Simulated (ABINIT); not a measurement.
PbI2 (P-3m1), treated twice.

The structure is trigonal, space group P-3m1 (No. 164). Conventional cell: a = 4.555 Å, b = 4.555 Å, c = 6.977 Å, α = 90.00°, β = 90.00°, γ = 120.00°. Nearest to Pb lie 6 I at 3.21 Å. Nearest to I lie 3 Pb at 3.21 Å. Farther neighbours and most contacts between anions are not listed.

```
Pb I
1.0
     4.55500    0.00000    0.00000
    -2.27750    3.94475    0.00000
     0.00000    0.00000    6.97700
Pb I
1 2
Cartesian
  0.0000 0.0000 0.0000
  0.0000 2.6298 1.8489
  2.2775 1.3149 5.1281
```

The cell and positions come from the Crystallography Open Database and are kept as given unless a step says otherwise. Spin-orbit coupling is left out unless a run names it.

The first (ABINIT, G0W0 on PBE, norm-conserving files, 3×3×2 mesh, 181 bands, screening to 108.8 eV, Godby-Needs plasmon pole) moved the gap on the mesh from 2.23 eV to 3.02 eV.

**Question.** What gap does the second give (ABINIT, QSGW on PBE, norm-conserving files, 3×3×2 mesh, 181 bands, screening to 108.8 eV, Godby-Needs plasmon pole, carried to self-consistency)?

3.34 eV, that is +0.32 eV from the first. Updating levels and orbitals weakens the screening, and without vertex terms the gap overshoots.

The 3×3×2 mesh is coarse for this cell, which bears on the long-range parts of exchange and screening.

Where an edge is built on 6p states of lead, bismuth or thallium, scalar-relativistic gaps usually stand too wide, by a few tenths to over one eV.

Measured cost of this study's runs, whether or not they are used above (ABINIT, PBE, PbI2, 3 atoms, cutoff 34 Ha), all on 8 MPI ranks of AMD EPYC 9R45 (Zen 5), shared host:

| run | k-mesh | bands | screening cutoff | frequencies | runs | wall time |
| --- | --- | --- | --- | --- | --- | --- |
| SCF | 6×6×4 | – | – | – | 1 | 36 s |
| states at fixed density | 3×3×2 | 199 | – | – | 1 | 54 s |
| screening | 3×3×2 | 181 | 4 Ha | plasmon pole | 1 | 26 s |
| G0W0 self-energy | 3×3×2 | 181 | 4 Ha | plasmon pole | 1 | 7.9 s |
| QSGW self-energy, one cycle | 3×3×2 | 181 | 4 Ha | plasmon pole | 5 | 42 to 44 s each |
| screening, one cycle | 3×3×2 | 181 | 4 Ha | plasmon pole | 8 | 14 to 17 s each |

Each time is that of one step. Some steps read the files of earlier runs, which need not all be listed here.

[Paths, hosts, dates, memory and timing lines, banners, echoed tables and standing remarks are left out of the program output.]

[Logs are printed without paths, hosts, clocks, repeated set-up lines and the standing remarks that a program may print on its own settings, such as how far it seeks lower states.]

[Runs of the session that timed out or met a known fault of the program may be left out.]

[Hosts, paths, dates, database ids (printed as entryN), source tags and the programs' standing remarks are cut or masked in the printed files.]

[G0W0 gaps are taken among the corrected bands and points alone; a level outside them can change the order at an edge.]

[Where the unnamed code stands beside ABINIT at settings called matched, ABINIT's density can come from a denser mesh and the files from another edition; pairs whose starting gaps differed by over 0.03 eV were left out, so agreement reads better than it is.]
